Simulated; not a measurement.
# Bands by layer and vacuum level of bilayer T-YbI2, part 3 of 3

Aim: the bands that angle-resolved photoemission would see on bilayer T-YbI2, and the vacuum level.

DFT, PBEsol+U, plane-wave PAW, default files, scalar-relativistic (the session's first sound run).

So far, gap on the k-mesh (eV): step 2 (bands by layer, PBEsol+U) 2.88; step 3 (PBEsol+U spin-orbit, band structure, with spin orbit) 2.48.

## 4. A slab without images along the normal

This step: DFT, PBEsol+U, plane-wave PAW, default files, scalar-relativistic.

Cutting the Coulomb interaction along the normal removes the images by another route.

The input, input.yaml:

```yaml
crystal:
  lattice:
    - [4.49569814, 0.0, 0.0]
    - [-2.24784907, 3.893388797, 0.0]
    - [0.0, 0.0, 26.2512288904]
  atoms:
    - { symbol: I, position: [0.6666666667, 0.3333333333, 0.6893720148] }
    - { symbol: Yb, position: [0.0, 0.0, 0.6238458727], spin: 1.0 }
    - { symbol: I, position: [0.3333333333, 0.6666666667, 0.5586911627] }
    - { symbol: I, position: [0.6666666667, 0.3333333333, 0.4413088373] }
    - { symbol: Yb, position: [0.0, 0.0, 0.3761541273], spin: 1.0 }
    - { symbol: I, position: [0.3333333333, 0.6666666667, 0.3106279852] }
  periodic: [true, true, false]
magnetization:
  spin_polarized: true
kpoints:
  mp_grid: { grid: [6, 6, 1] }
scf:
  occupations: { method: fermi_dirac, width: 0.02 }
  n_extra_bands: 13
hamiltonian:
  xc: pbesol
  pseudopotentials: { kind: paw }
  hubbard:
    projectors: ortho-atomic
    sites: [{ species: Yb, l: f, u_eff: 6 }]
output:
  forces: true
  write_potential: true
  volumetric_format: []
  dos:
    projected: true
    de: 0.05
    e_range: [-30, 12]
    method: { smearing: { sigma: 0.12, scheme: gaussian } }
```

On the command line:

```
$ dft run input.yaml --threads 8 --pin off --max-ram 20480MiB --backend cpu --events-out ev --progress --plain --runs-dir out
```

Numbers of over 12 decimals in the logs are rounded to 6 here.

Output:

```text
Warning: crystal.periodic: the lattice vector that does not repeat stood 0.000° off the slab's normal, 26.251 Å along it as the deck builds it. The run solves the slab on a vector along the normal, 43.685 Å long, with every atom where it was (on the deck's vector they left 16.31 Å outside them, and the widest stretch free of ions among them is 3.08 Å). A fractional position that the run reports is one of the run's ce [...]
crystal.periodic: the lattice vector that does not repeat stood 0.000° off the slab's normal, 26.251 Å along it as the deck builds it. The run solves the slab on a vector along the normal, 43.685 Å long, with every atom where it was (on the deck's vector they left 16.31 Å outside them, and the widest stretch free of ions among them is 3.08 Å). A fractional position that the run reports is one of the run's cell, which [...]
[...]
Crystal: 6 atoms, lattice volume = 764.640 Å³
Basis set: ecut = 420 eV, 14935 PW (Γ), exchange–correlation on 64×64×600 points (8 copies of the dense FFT grid, shifted against one another)
Bands: 71, of which v1, the nominal top of the filled ones, is band 58 counted from 1 (57 counted from 0)
Symmetry: 12 space group operations
[...]
k-points: 7 of 36
[...]
SCF iter   7: F=-57090.781955 eV  HF=-57090.781955 eV  |F-HF|=1.11e-9  |Δ(HF+E_count)|=   1.80e-8  Δρ=3.07e-7 (↑3.07e-7 ↓2.77e-7)  dr2=1.63e-9  dr2_m=3.73e-11  M=0.000 μB ∫|m|=0.000 μB  ethr=1.77e-11  ⟨swp⟩=8.5  Hψ=7804  notcnv=0
SCF 1 converged in 7 iterations: F = -57090.781955 eV  dr2 = 1.63e-9
[...]
SCF converged after 31 iterations (24 of them in the search for the orbital order of the open f shells)
Magnetization: 0.0000 μB (58.0000 up, 58.0000 down)
Absolute magnetization: 0.0000 μB (∫|ρ↑−ρ↓|, with the PAW one-centre terms)
[...]
Per-site moments (μB) at R_I (Å): [(-1.2832085062758695e-6, 1.284458), (4.819212578307911e-7, 1.282241), (-1.3559787860625739e-6, 1.282241), (-1.3559787863817232e-6, 1.282241), (4.819212579221735e-7, 1.282241), (-1.2832085057329688e-6, 1.284458)]
Free energy (F): -57090.781955 eV
[...]
Internal energy: -57090.781955 eV  (E = F + TS)
E sigma→0 (E₀):  -57090.781955 eV
Fermi energy:    -4.360711 eV
[...]
--- Forces (eV/Å), atoms counted from 1 ---
  atom   1  I      0.00000000     0.00000000     0.06994463
  atom   2  Yb     0.00000000    -0.00000000     0.05018905
  atom   3  I      0.00000000     0.00000000     0.02842875
  atom   4  I     -0.00000000     0.00000000    -0.02842875
  atom   5  Yb    -0.00000000     0.00000000    -0.05018905
  atom   6  I     -0.00000000    -0.00000000    -0.06994463
  max |Σ_I F_I| component: 4.16e-17 eV/Å
--- Band table (eV; the first three rows and the last of 14) ---
  k-point 0 ↑: bands = [... 54 lower, -5.8586, -5.8138, -5.8138, -5.7998, -2.4785, -2.1718, -1.6437, -1.6437, ... 9 higher]
  k-point 1 ↑: bands = [... 54 lower, -5.9632, -5.9557, -5.9098, -5.8635, -2.2184, -2.0498, -1.4191, -1.2702, ... 9 higher]
  k-point 2 ↑: bands = [... 54 lower, -6.0700, -6.0442, -6.0142, -6.0060, -2.7048, -2.5028, -1.1189, -0.8166, ... 9 higher]
  k-point 6 ↓: bands = [... 54 lower, -6.1642, -6.1573, -6.1552, -6.1552, -1.6337, -1.1766, -1.0314, -1.0314, ... 9 higher]
  the weakly bound empty levels are not read free of the cell's end (hubbard_term)
Occupation matrices written to <dir>
```

Elapsed: 75 s, on 8 threads of AMD EPYC 7B13 (Zen 3), shared host; peak memory 2.6 GiB.

Numbers from this step:

| Property | Result |
| --- | --- |
| free energy | -57090.7820 eV |
| Fermi energy | -4.361 eV |
| symmetry operations | 12 |
| gap on the k-mesh | 2.883 eV |
| ionisation potential, upper face | 5.800 eV |
| upper vacuum level less the lowest empty level (Kohn–Sham affinity) | 2.917 eV |
| ionisation potential, lower face | 5.800 eV |

The DOS has structure finer than the step of the table below, so its rows give means over 1 eV, whole bins alone (the curve runs from -23.7 to 5.41 eV). Peaks (eV: height): total -21.8: 50.6, -11.8: 23.4, -1.8: 20.3, -0.4: 98.2; Yb 4f -0.4: 96.1; I 5p -2.9: 7.98, -1.8: 17.1, -0.2: 3.15; I 5s -11.8: 21.2; Yb 5d -1.8: 1.99, 3.1: 1.85, 3.7: 4.57, 4.6: 6.66.

* holds the states left over by the projection beside any projected weight of its own. DOS against E, zero at the valence-band maximum; means over each step; 7 of 8 lines; values in states/eV/cell:

```csv
E (eV),total,Yb 4f,I 5p,I 5s,Yb 5d,Yb 6s,Yb 6p*
-23,0,0,0,0,0,0,0
-22,11.9,0,0.0823,0.0263,0.0186,0.00502,0
-21,0.0893,0,5.8e-4,1.2e-4,1.2e-4,3.1e-5,0
-20,0,0,0,0,0,0,0
-19,0,0,0,0,0,0,0
-18,0,0,0,0,0,0,0
-17,0,0,0,0,0,0,0
-16,0,0,0,0,0,0,0
-15,0,0,0,0,0,0,0
-14,0,0,0,0,0,0,0
-13,0.00258,0,0,0.00214,0,4.3e-4,0
-12,7.93,0.00676,0.0208,7.13,0.480,0.257,0.0405
-11,0.0653,0,1.2e-4,0.0601,0.00436,2.3e-4,3.9e-4
-10,0,0,0,0,0,0,0
-9,0,0,0,0,0,0,0
-8,0,0,0,0,0,0,0
-7,0,0,0,0,0,0,0
-6,0,0,0,0,0,0,0
-5,0,0,0,0,0,0,0
-4,0.213,2.1e-4,0.151,0.00122,0.0301,0.0302,8.6e-4
-3,6.34,0.0345,5.00,0.0771,0.593,0.579,0.0540
-2,13.0,0.511,11.0,0.0389,1.22,0.0720,0.130
-1,7.77,3.95,3.54,0.0228,0.211,0.00484,0.0379
0,24.7,23.4,1.12,0.00833,0.0862,0.00913,0.0542
1,0,0,0,0,0,0,0
2,0,0,0,0,0,0,0
3,1.26,0.00128,0.0669,0.0180,0.925,0.144,0.101
4,4.44,0.00924,0.367,0.0529,3.04,0.455,0.521
```

Maxima picked by a test of local sharpness, so broad peaks and shoulders can be missing; peaks within 0.45 eV of a curve's cut are left out. Valence peaks, by row:

```csv
photon energy (eV),binding energy (eV),height (% of the maximum within 13 eV),main shell,its share (%)
21.2,1.761,100,I 5p,92.09
21.2,0.3109,26.44,I 5p,49.16
100,0.3609,100,Yb 4f,99.58
150,0.3609,100,Yb 4f,99.77
1487,21.76,4.194,Yb 5p,99.34
1487,0.3609,100,Yb 4f,99.25
5950,21.76,52.83,Yb 5p,99.52
5950,11.81,25.65,I 5s,96.13
5950,1.711,45.5,I 5p,89.34
5950,0.3609,100,Yb 4f,93.67
```

From the valence-band maximum. Table of planar mean, electrostatic potential by z:

```csv
z (Å),"planar mean, electrostatic potential (eV)"
0,5.80
2,5.80
4,5.80
6,5.73
8,0.112
10,-5.77
12,0.0605
14,0.832
16,-4.52
18,-0.216
20,5.64
22,5.80
24,5.80
26,5.80
28,5.80
30,5.80
32,5.80
34,5.80
36,5.80
38,5.80
40,5.80
42,5.80
```

Spectra as before, but with a recipe of its own (widths, and in some runs the light), which changes peak heights and what is resolved: Gaussian 0.6 eV, Lorentzian 0.05 eV plus 0.08 times the binding energy, linear light, analyser at 54.7°, emission 75° from the normal, Fermi edge at 20 K; some photon energies differ too.

Side by side:

```csv
quantity,this run,base run,difference
"ionisation potential, upper face (eV)",5.7998,5.7999,-1.0e-4
upper vacuum level less the lowest empty level (Kohn–Sham affinity) (eV),2.9169,2.917,-1.0e-4
gap on the k-mesh (eV),2.8829,2.8829,-2.2e-5
```

The ionisation potential, upper vacuum level less the lowest empty level (Kohn–Sham affinity) and gap on the k-mesh move by 0.00 eV at most against the base run, and the converged energy is the same to the last digits.

## 5. Other settings: basis.ecutwfc = "58.8 Ry" and scf.algorithm = "direct_min"

This step: DFT, PBEsol+U, plane-wave PAW, default files, scalar-relativistic; changed: basis.ecutwfc = "58.8 Ry", scf.algorithm = "direct_min".

Some settings are changed to see whether the read-outs move.

Changes to input.yaml since step 4:

```diff
@@ -12,3 +12,2 @@
     - { symbol: I, position: [0.3333333333, 0.6666666667, 0.3106279852] }
-  periodic: [true, true, false]
 magnetization:
@@ -20,2 +19,3 @@
   n_extra_bands: 13
+  algorithm: direct_min
 hamiltonian:
@@ -35 +35,3 @@
     method: { smearing: { sigma: 0.12, scheme: gaussian } }
+basis:
+  ecutwfc: "58.8 Ry"
```

Output:

```text
[...]
davidson cushion auto → off  (block headroom 12 ≥ Hubbard manifold empty extent 1; pin scf.eigensolver.cushion to override)
Crystal: 6 atoms, lattice volume = 459.488 Å³
Basis set: ecut = 800.014756 eV, 23635 PW (Γ), exchange–correlation on 90×90×486 points (8 copies of the dense FFT grid, shifted against one another)
Bands: 71, of which v1, the nominal top of the filled ones, is band 58 counted from 1 (57 counted from 0)
Symmetry: 12 space group operations
[...]
k-points: 7 of 36
[...]
SCF iter  33: F=—  HF=-57090.794876 eV  |F-HF|=—  |Δ(HF+E_count)|=   4.28e-4  Δρ=1.07e-4 (↑1.07e-4 ↓3.54e-5)  dr2=4.63e-5  dr2_m=1.08e-5  M=0.000 μB ∫|m|=0.003 μB  β_m=0.64  ethr=4.26e-8  ⟨swp⟩=6.1  Hψ=4489  notcnv=0
eigensolver tolerance schedule: the retry pair's looser diagonalisation over-reported the residual by 0.27 of it (diagonalisation noise at 0.29 of the residual, at the tolerance the schedule requests for it); recorded, not acted on — ethr = c·dr2/N_el stays at c = 1.0e-1
SCF iter  34: F=—  HF=-57090.794857 eV  |F-HF|=—  |Δ(HF+E_count)|=   1.90e-5  Δρ=9.74e-5 (↑9.74e-5 ↓1.15e-5)  dr2=4.28e-5  dr2_m=9.57e-6  M=0.000 μB ∫|m|=0.000 μB  β_m=0.56  ethr=3.99e-8  ⟨swp⟩=5.4  Hψ=2824  notcnv=0  defer=3
[...]
SCF iter   5: F=—  HF=-57090.794875 eV  |F-HF|=—  |Δ(HF+E_count)|=   1.09e-5  Δρ=1.92e-6 (↑1.92e-6 ↓1.90e-6)  dr2=1.33e-7  dr2_m=3.36e-12  M=0.000 μB ∫|m|=0.000 μB  ethr=4.12e-11  ⟨swp⟩=5.0  Hψ=5477  notcnv=0
eigensolver tolerance schedule calibrated: the retry pair's looser diagonalisation under-reported the residual by θ = 0.64 (0.22/decade); ethr = c·dr2/N_el runs at the constant in force after the calibration composes with the one it found (an armed cap, an earlier calibration), c = 2.1e-2
SCF iter   6: F=-57090.794875 eV  HF=-57090.794875 eV  |F-HF|=1.14e-9  |Δ(HF+E_count)|=   5.37e-8  Δρ=2.71e-7 (↑2.71e-7 ↓2.70e-7)  dr2=9.70e-10  dr2_m=1.16e-13  M=0.000 μB ∫|m|=0.000 μB  ethr=2.36e-11  ⟨swp⟩=4.0  Hψ=2456  notcnv=0
SCF iter   7: F=-57090.794875 eV  HF=-57090.794875 eV  |F-HF|=1.21e-9  |Δ(HF+E_count)|=  1.60e-10  Δρ=2.89e-7 (↑2.89e-7 ↓2.88e-7)  dr2=1.09e-9  dr2_m=1.21e-13  M=0.000 μB ∫|m|=0.000 μB  ethr=2.76e-12 (applied; sched 1.00e-12)  ⟨swp⟩=5.0  Hψ=3537  notcnv=0
SCF 1 converged in 7 iterations: F = -57090.794875 eV  dr2 = 1.09e-9
  Residual-converged pass: ⟨swp⟩=4.6  Hψ=3957  notcnv=0  max |occ|·‖R‖ = 9.8e-9 eV (tolerance 1.0e-8 eV)  dr2=1.10e-9  dr2_m=1.20e-13  dr2_onsite=1.33e-9  max |Δocc| = 0.0e0
[...]
SCF converged after 41 iterations (34 of them in the search for the orbital order of the open f shells)
Magnetization: 0.0000 μB (58.0000 up, 58.0000 down)
Absolute magnetization: 0.0000 μB (∫|ρ↑−ρ↓|, with the PAW one-centre terms)
[...]
Per-site moments (μB) at R_I (Å): [(1.5154650224880934e-8, 1.284458), (8.502337885926802e-9, 1.282241), (-9.055875135356952e-9, 1.282241), (-9.05587537426083e-9, 1.282241), (8.50233792333974e-9, 1.282241), (1.5154650395805212e-8, 1.284458)]
Free energy (F): -57090.794875 eV
[...]
Internal energy: -57090.794875 eV  (E = F + TS)
E sigma→0 (E₀):  -57090.794875 eV
Fermi energy:    1.861569 eV
[...]
--- Forces (eV/Å), atoms counted from 1 ---
  atom   1  I      0.00000000    -0.00000000     0.07007087
  atom   2  Yb    -0.00000000     0.00000000     0.05030110
  atom   3  I      0.00000000     0.00000000     0.02824681
  atom   4  I     -0.00000000    -0.00000000    -0.02824681
  atom   5  Yb     0.00000000    -0.00000000    -0.05030110
  atom   6  I      0.00000000     0.00000000    -0.07007087
  max |Σ_I F_I| component: 1.39e-17 eV/Å
--- Band table (eV; the first three rows and the last of 14) ---
  k-point 0 ↑: bands = [... 54 lower, 0.3607, 0.4057, 0.4057, 0.4200, 3.7461, 4.0530, 4.5814, 4.5814, ... 9 higher]
  k-point 1 ↑: bands = [... 54 lower, 0.2557, 0.2631, 0.3094, 0.3562, 4.0065, 4.1751, 4.8055, 4.9544, ... 9 higher]
  k-point 2 ↑: bands = [... 54 lower, 0.1482, 0.1740, 0.2042, 0.2128, 3.5201, 3.7222, 5.1057, 5.4081, ... 9 higher]
  k-point 6 ↓: bands = [... 54 lower, 0.0536, 0.0606, 0.0628, 0.0628, 4.5909, 5.0483, 5.1936, 5.1936, ... 9 higher]
Occupation matrices written to <dir>
```

Elapsed: 2.9 min, on 8 threads; peak memory 4.6 GiB.

Numbers from this step:

| Item | Value |
| --- | --- |
| free energy | -57090.7949 eV |
| Fermi energy | 1.862 eV |
| gap on the k-mesh | 2.888 eV |
| ionisation potential, upper face | 5.804 eV |
| ionisation potential, lower face | 5.804 eV |

This run's widths, added to any smearing of the DOS itself: Gaussian 0.35 eV, Lorentzian 0.2 eV plus 0.08 an eV of depth. Intensity against binding energy, zero at the valence-band maximum; values in % of the maximum within 13 eV:

```csv
binding energy (eV),21.2 eV,40.8 eV,1486.7 eV,2150 eV,9251.7 eV
-1,1.67,2.00,1.60,1.65,2.72
0,18.6,39.4,38.0,38.2,42.6
1,29.6,17.7,11.6,12.5,30.9
2,87.9,28.5,6.09,8.94,66.6
3,42.0,12.6,2.51,3.96,34.4
4,6.20,2.21,0.540,0.769,5.71
5,1.65,0.857,0.238,0.316,2.17
6,0.816,0.617,0.161,0.217,1.69
7,0.494,0.553,0.131,0.186,1.74
8,0.334,0.565,0.127,0.191,2.17
9,0.241,0.647,0.151,0.245,3.27
10,0.182,0.878,0.250,0.431,6.54
11,-,1.86,0.764,1.37,22.4
12,-,3.58,1.73,3.13,52.0
13,-,1.58,0.480,0.864,14.0
14,-,1.34,0.211,0.378,5.81
15,-,1.56,0.158,0.284,4.19
16,-,2.04,0.158,0.288,4.16
17,-,2.88,0.191,0.355,5.09
18,-,4.47,0.270,0.508,7.32
19,-,7.87,0.451,0.857,12.4
20,-,16.8,0.933,1.79,25.9
21,-,44.2,2.43,4.67,67.7
22,-,64.5,3.54,6.79,98.6
23,-,27.1,1.49,2.86,41.5
```

Spectra as before, but with a recipe of its own (widths, and in some runs the light), which changes peak heights and what is resolved: Gaussian 0.35 eV, Lorentzian 0.2 eV plus 0.08 times the binding energy, unpolarised light, analyser at 54.7°, emission 45° from the normal, Fermi edge at 20 K; some photon energies differ too.

The two runs compared:

```csv
quantity,this run,base run,difference
"ionisation potential, upper face (eV)",5.8044,5.7999,0.00450
upper vacuum level less the lowest empty level (Kohn–Sham affinity) (eV),2.9165,2.917,-5.0e-4
gap on the k-mesh (eV),2.8879,2.8829,0.00505
```

The ionisation potential, upper vacuum level less the lowest empty level (Kohn–Sham affinity) and gap on the k-mesh move by 0.01 eV at most against the base run, so this change doesn't matter for them.

## 6. What came out

```
ionisation potential          : 5.80 eV
electron affinity (Kohn–Sham) : 2.92 eV
```

What this shows: The valence top of bilayer T-YbI2 lies 5.80 eV below the vacuum and the lowest empty level 2.92 eV without spin–orbit coupling (5.40 and 2.91 eV with it). At 21.2 eV the valence spectrum has its highest listed peaks within 10.2 eV at 0.3 eV (Yb 4f), 1.8 eV (I 5p) and 2.9 eV (I 5p). At 1486.7 eV the valence spectrum has its highest listed peak within 13 eV at 0.4 eV (Yb 4f). The shell named is the one with most of the intensity, cross sections included, not always the one with most states there. In the main run, from 1486.7 eV towards hard X-rays the I 5s share grows by 10 points, as its cross section falls more slowly with photon energy than those of the shells it gains on. With spin-orbit coupling on, the ionisation potential moves from 5.80 to 5.40 eV. With Coulomb interaction cut along the normal, the ionisation potential stays within 0.02 eV. The structure comes from a computed Materials Project entry, not from a measurement. The in-plane lattice is the parent's, not this functional's own, and band edges are sensitive to such strain. Band theory can't give the multiplets or the screened and unscreened peaks that open f shells show in photoemission, so the f part is a rough guide. The affinity uses the Kohn–Sham gap, which is too small, so the true affinity is lower and the true ionisation potential usually higher.

[Logs are printed without paths, hosts, clocks, repeated set-up lines and the standing remarks that a program may print on its own settings, such as how far it seeks lower states.]

[Hosts, paths, dates, database ids (printed as entryN), source tags and the programs' standing remarks are cut or masked in the printed files.]

[Maps of the electrostatic potential energy from the program leave out the sawtooth potential of an applied field or a dipole correction, so their vacuum need not be flat; work functions include it.]
